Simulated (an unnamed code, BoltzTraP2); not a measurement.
**ZnCdSeS: band edges, effective masses and transport**

Aim: where do the bands of ZnCdSeS have their extrema, how heavy are electrons and holes, and what Seebeck coefficient follows?

Calculated with the unnamed code; DFT PBEsol, scalar-relativistic, plane waves, PAW.

## Step 1: The starting structure

The structure is trigonal, space group P3m1 (No. 156). Conventional cell: a = 4.108 Å, b = 4.108 Å, c = 6.828 Å, α = 90.00°, β = 90.00°, γ = 120.00°. Nearest to Zn lie 3 S at 2.46 Å and 1 Se at 2.49 Å. Nearest to Cd lie 1 S at 2.56 Å and 3 Se at 2.62 Å. Se has 1 Zn at 2.49 Å and 3 Cd at 2.62 Å nearest. S has 3 Zn at 2.46 Å and 1 Cd at 2.56 Å nearest. Farther neighbours and most contacts between anions are not listed.

As a file:

```cif
data_structure
_symmetry_space_group_name_H-M 'P3m1'
_symmetry_Int_Tables_number 156
_cell_length_a 4.1075
_cell_length_b 4.1075
_cell_length_c 6.8276
_cell_angle_alpha 90.000
_cell_angle_beta 90.000
_cell_angle_gamma 120.000
_cell_volume 99.76
loop_
_atom_site_label
_atom_site_type_symbol
_atom_site_symmetry_multiplicity
_atom_site_Wyckoff_symbol
_atom_site_fract_x
_atom_site_fract_y
_atom_site_fract_z
_atom_site_occupancy
Zn1 Zn 1 b 0.33333 0.66667 0.98950 1
Cd1 Cd 1 a 0.00000 0.00000 0.51697 1
Se1 Se 1 b 0.33333 0.66667 0.35357 1
S1 S 1 a 0.00000 0.00000 0.89196 1
```

## Step 2: A first look on a coarse mesh

A coarse mesh with broad smearing shows cheaply whether there is a gap and how far the cell is from rest. The later settings follow from it.

input.yaml reads:

```yaml
crystal:
  lattice:
    - [4.107523, 0.0, 0.0]
    - [-2.053761, 3.557219, 0.0]
    - [0.0, 0.0, 6.827649]
  atoms:
    - { symbol: Zn, position: [0.333333, 0.666667, 0.989503] }
    - { symbol: Cd, position: [0.0, 0.0, 0.51697] }
    - { symbol: Se, position: [0.333333, 0.666667, 0.353565] }
    - { symbol: S, position: [0.0, 0.0, 0.891962] }
kpoints:
  mp_grid: { grid: [6, 6, 4] }
hamiltonian:
  xc: pbesol
scf:
  occupations: { method: gaussian, width: 0.1 }
output:
  forces: true
  stress: true
  eigenvalues: true
```

On the command line:

```sh
$ dft run input.yaml --threads 2 --pin off --max-ram 5120MiB --backend cpu --events-out ev --progress --plain --runs-dir out
```

Numbers of over 12 decimals in the logs are rounded to 6 here.

The program printed:

```text
Warning: the atoms were moved onto the symmetric positions of the space group found under crystal.symmetry.tolerance 1.0e-5 (fractional; no operation is sought that the atoms, as they stand in a round, miss by more than twice it, and no atom is moved by as much as it), and the run uses the moved positions. Before a round's move an operation carried an atom to 2.05e-6 Å from where it should land, the largest such dist [...]
Engine: dft, x86_64-unknown-linux-gnu
Pseudopotentials: kind: paw
Pseudopotential: Zn, paw, valence charge 12, recommended cutoff 420 eV (normal), Zn.paw
Pseudopotential: Cd, paw, valence charge 20, recommended cutoff 420 eV (normal), Cd.paw
Pseudopotential: Se, paw, valence charge 16, recommended cutoff 420 eV (normal), Se.paw
Pseudopotential: S, paw, valence charge 6, recommended cutoff 420 eV (normal), S.paw
Functional definition: PBEsol
  exchange = pbesol_x
  correlation = pbesol_c
Crystal: 4 atoms, lattice volume = 99.761 Å³
Basis set: ecut = 420 eV, 1943 PW (Γ), exchange–correlation on 60×60×96 points (8 copies of the dense FFT grid, shifted against one another)
Bands: 33, of which v1, the nominal top of the filled ones, is band 27 counted from 1 (26 counted from 0)
Symmetry: 6 space group operations
Space group: P3m1 (ITA 156), of the structure as read, at distance tolerance 4.6e-5 Å
k-points: 24 of 144 (time reversal used)
Non-local potential: Zn, projectors of the file, l = 0: 2, l = 1: 2, l = 2: 3, l = 3: 1
Non-local potential: Cd, projectors of the file, l = 0: 3, l = 1: 2, l = 2: 2, l = 3: 1
Non-local potential: Se, projectors of the file, l = 0: 2, l = 1: 2, l = 2: 3, l = 3: 1
Non-local potential: S, projectors of the file, l = 0: 2, l = 1: 2, l = 2: 2
PAW form: soft (Blöchl's): semilocal exchange-correlation on the pseudo side does not see the compensation charge
PAW frozen core: Zn, regenerated for the run's functional, and the local potential with it (the file was generated under x = pbe(κ = 0.804, μ = 0.219515), c = pbe(β = 0.066725))
PAW frozen core: Cd, regenerated for the run's functional, and the local potential with it (the file was generated under x = pbe(κ = 0.804, μ = 0.219515), c = pbe(β = 0.066725))
PAW frozen core: Se, regenerated for the run's functional, and the local potential with it (the file was generated under x = pbe(κ = 0.804, μ = 0.219515), c = pbe(β = 0.066725))
PAW frozen core: S, regenerated for the run's functional, and the local potential with it (the file was generated under x = pbe(κ = 0.804, μ = 0.219515), c = pbe(β = 0.066725))
PAW one-centre angular grid: Zn, 590 points (default); XC on 64 Gauss nodes
PAW one-centre angular grid: Cd, 590 points (default); XC on 64 Gauss nodes
PAW one-centre angular grid: Se, 590 points (default); XC on 64 Gauss nodes
PAW one-centre angular grid: S, 110 points (default); XC on 64 Gauss nodes
Initial density: superposition of atomic densities (neutral atoms: chi_scale 0, normalization atom), corrected by the library's trained network
Initial wavefunctions: pseudopotential atomic-orbital guess
Functional: x = pbesol(κ = 0.804, μ = 0.123457), c = pbesol(β = 0.046)
SCF iter   1: F=—  HF=-17776.461404 eV  |F-HF|=—  |Δ(HF+E_count)|=         —  Δρ=4.43e-3  dr2=2.52e-2  ethr=1.77e-3  ⟨swp⟩=5.8  Hψ=3021  notcnv=0
preconditioner: auto → Resta (q_TF=auto, 2.463 Å⁻¹)  ε∞=5.1  [insulator: Δε(μ)=0.441 eV  Ē_g=11.031 eV  σ=0.100 eV  W_gap=1.00  n_scr=22 (ndim 8)  ℏωp=22.3 eV  f_vac=0.129  D(μ)=0.00/eV (n_scr^D=0)  ε∞_Penn≈5.1]
SCF iter   2: F=—  HF=-17776.455145 eV  |F-HF|=—  |Δ(HF+E_count)|=   6.26e-3  Δρ=1.67e-3  dr2=4.56e-3  ethr=4.67e-5  ⟨swp⟩=3.0  Hψ=1593  notcnv=0
SCF iter   3: F=—  HF=-17776.454285 eV  |F-HF|=—  |Δ(HF+E_count)|=   8.60e-4  Δρ=7.84e-4  dr2=5.80e-4  ethr=8.44e-6  ⟨swp⟩=2.0  Hψ=1119  notcnv=0
automatic band count: iteration 3 solves 32 bands in place of 33: the levels show a gap, and the empty bands left out lie too high to hold charge; the band table lists the bands solved (type scf.n_extra_bands for more)
SCF iter   4: F=—  HF=-17776.454209 eV  |F-HF|=—  |Δ(HF+E_count)|=   7.57e-5  Δρ=3.52e-4  dr2=1.32e-4  ethr=1.07e-6  ⟨swp⟩=2.0  Hψ=993  notcnv=0
SCF iter   5: F=—  HF=-17776.454254 eV  |F-HF|=—  |Δ(HF+E_count)|=   4.47e-5  Δρ=1.32e-4  dr2=2.84e-5  ethr=2.45e-7  ⟨swp⟩=2.0  Hψ=1017  notcnv=0
SCF iter   6: F=—  HF=-17776.454262 eV  |F-HF|=—  |Δ(HF+E_count)|=   7.64e-6  Δρ=5.26e-5  dr2=3.56e-6  ethr=5.26e-8  ⟨swp⟩=2.4  Hψ=1227  notcnv=0
SCF iter   7: F=—  HF=-17776.454268 eV  |F-HF|=—  |Δ(HF+E_count)|=   6.22e-6  Δρ=1.78e-5  dr2=3.89e-7  ethr=6.59e-9  ⟨swp⟩=2.0  Hψ=1305  notcnv=0
SCF iter   8: F=-17776.454269 eV  HF=-17776.454269 eV  |F-HF|=8.88e-8  |Δ(HF+E_count)|=   6.01e-7  Δρ=7.15e-6  dr2=5.97e-8  ethr=1.85e-10  ⟨swp⟩=7.0  Hψ=3348  notcnv=0
SCF 1 converged in 8 iterations: F = -17776.454269 eV  dr2 = 5.97e-8
  greatest PAW one-centre occupation: 1.000 electrons in one spin orbital (limit 2), on the Cd atom at site 1 (counted from 0), in its partial waves of l = 0
SCF converged after 8 iterations
Free energy (F): -17776.454269 eV
Harris-Foulkes:  -17776.454269 eV  (|F-HF|=8.88e-8)
Internal energy: -17776.454264 eV  (E = F + TS)
E sigma→0 (E₀):  -17776.454266 eV
Entropy (-TS):   -0.000004 eV (-0.001 meV/atom)
Fermi energy:    6.673071 eV
--- Per-component energies (eV) ---
  E_band       = -919.102957
  E_kinetic    = 858.732611
  E_local      = -9021.107173  (includes V_loc(G=0)·N_el)
  E_nonlocal   = 89.197277
  E_hartree    = 4168.177243
  E_xc         = -508.492412
  E_vxc        = -456.298619  (∫ρ·V_xc dr)
  E_paw        = -8258.565512  (= ΣΔE_a)
  E_vpaw       = -725.980040  (= ΣTr[D̂ρ^β])
  E_aug_tail   = -0.000924  (compensation charges beyond the density's cutoff)
  E_ewald      = -5106.605086
  E_core_change = 2.209714  (= ΣΔE_core)
  E_smearing   = -0.000004  (= −TS)
  E_closure    = 0.000000  (closes the sum)
  Σ components = -17776.454269   (vs F -17776.454269, Δ=0.00e0)
--- Forces (eV/Å), atoms counted from 1 ---
  atom   1  Zn    -0.00000000     0.00000000     0.06240774
  atom   2  Cd     0.00000000    -0.00000000    -0.04741419
  atom   3  Se    -0.00000000     0.00000000     0.03909976
  atom   4  S      0.00000000    -0.00000000    -0.05405931
  max |Σ_I F_I| component: 3.40e-5 eV/Å
--- Stress (GPa, compression-positive) ---
       -3.315502       0.000000      -0.000000
        0.000000      -3.315502       0.000000
       -0.000000       0.000000      -3.396779
  P = ⅓ Tr σ = -3.3426 GPa (-33.426 kbar)
--- Band table (eV; the first three rows and the last of 24) ---
  k-point 0: bands = [... 23 lower, 5.0521, 5.8761, 6.4303, 6.4303, 6.9015, 8.7731, 11.9982, 11.9982, ... 1 higher]
  k-point 1: bands = [... 23 lower, 5.1012, 5.1012, 6.3617, 6.3617, 7.7698, 8.9519, 11.7185, 12.0547, ... 1 higher]
  k-point 2: bands = [... 23 lower, 5.1558, 5.1558, 6.2878, 6.2878, 8.2111, 9.2692, 11.3138, 12.1372, ... 1 higher]
  k-point 23: bands = [... 23 lower, 3.1848, 3.9981, 4.8512, 4.9971, 9.8598, 9.9830, 11.4680, 11.6996, ... 1 higher]
```

Wall time 1.9 s (2 threads of Intel Xeon 6975P-C (Granite Rapids), shared host); peak memory 0.45 GiB.

Reading the cycles: dr2 is the Hartree energy of the density residual (eV), the measure of convergence; HF is the Harris–Foulkes estimate of the energy, which meets the free energy F at convergence.

Numbers from this step:

```
free energy                         : -17776.4543 eV
pressure                            : -3.343 GPa
energy per atom                     : -4444.1136 eV
volume per atom                     : 24.94 Å³
VBM k                               : 0, 0, 0
CBM k                               : 0, 0, 0
gap on the ground-state mesh        : 0.4713 eV
direct gap on the ground-state mesh : 0.4713 eV
```

Force by atom:

| atom | x (eV/Å) | y (eV/Å) | z (eV/Å) | size |
| --- | --- | --- | --- | --- |
| Zn1 | 0.0000 | 0.0000 | 0.0624 | 0.0624 |
| Cd2 | 0.0000 | 0.0000 | -0.0474 | 0.0474 |
| Se3 | 0.0000 | 0.0000 | 0.0391 | 0.0391 |
| S4 | 0.0000 | 0.0000 | -0.0541 | 0.0541 |

The cell starts stretched (-3.3 GPa), and the mesh shows a gap of 0.47 eV.

[end of part 1 of 4]

[Launcher and loader lines and one remark on files are left out of these logs.]

[Logs are printed without paths, hosts, clocks, repeated set-up lines and the standing remarks that a program may print on its own settings, such as how far it seeks lower states.]

[Hosts, paths, dates, database ids (printed as entryN), source tags and the programs' standing remarks are cut or masked in the printed files.]
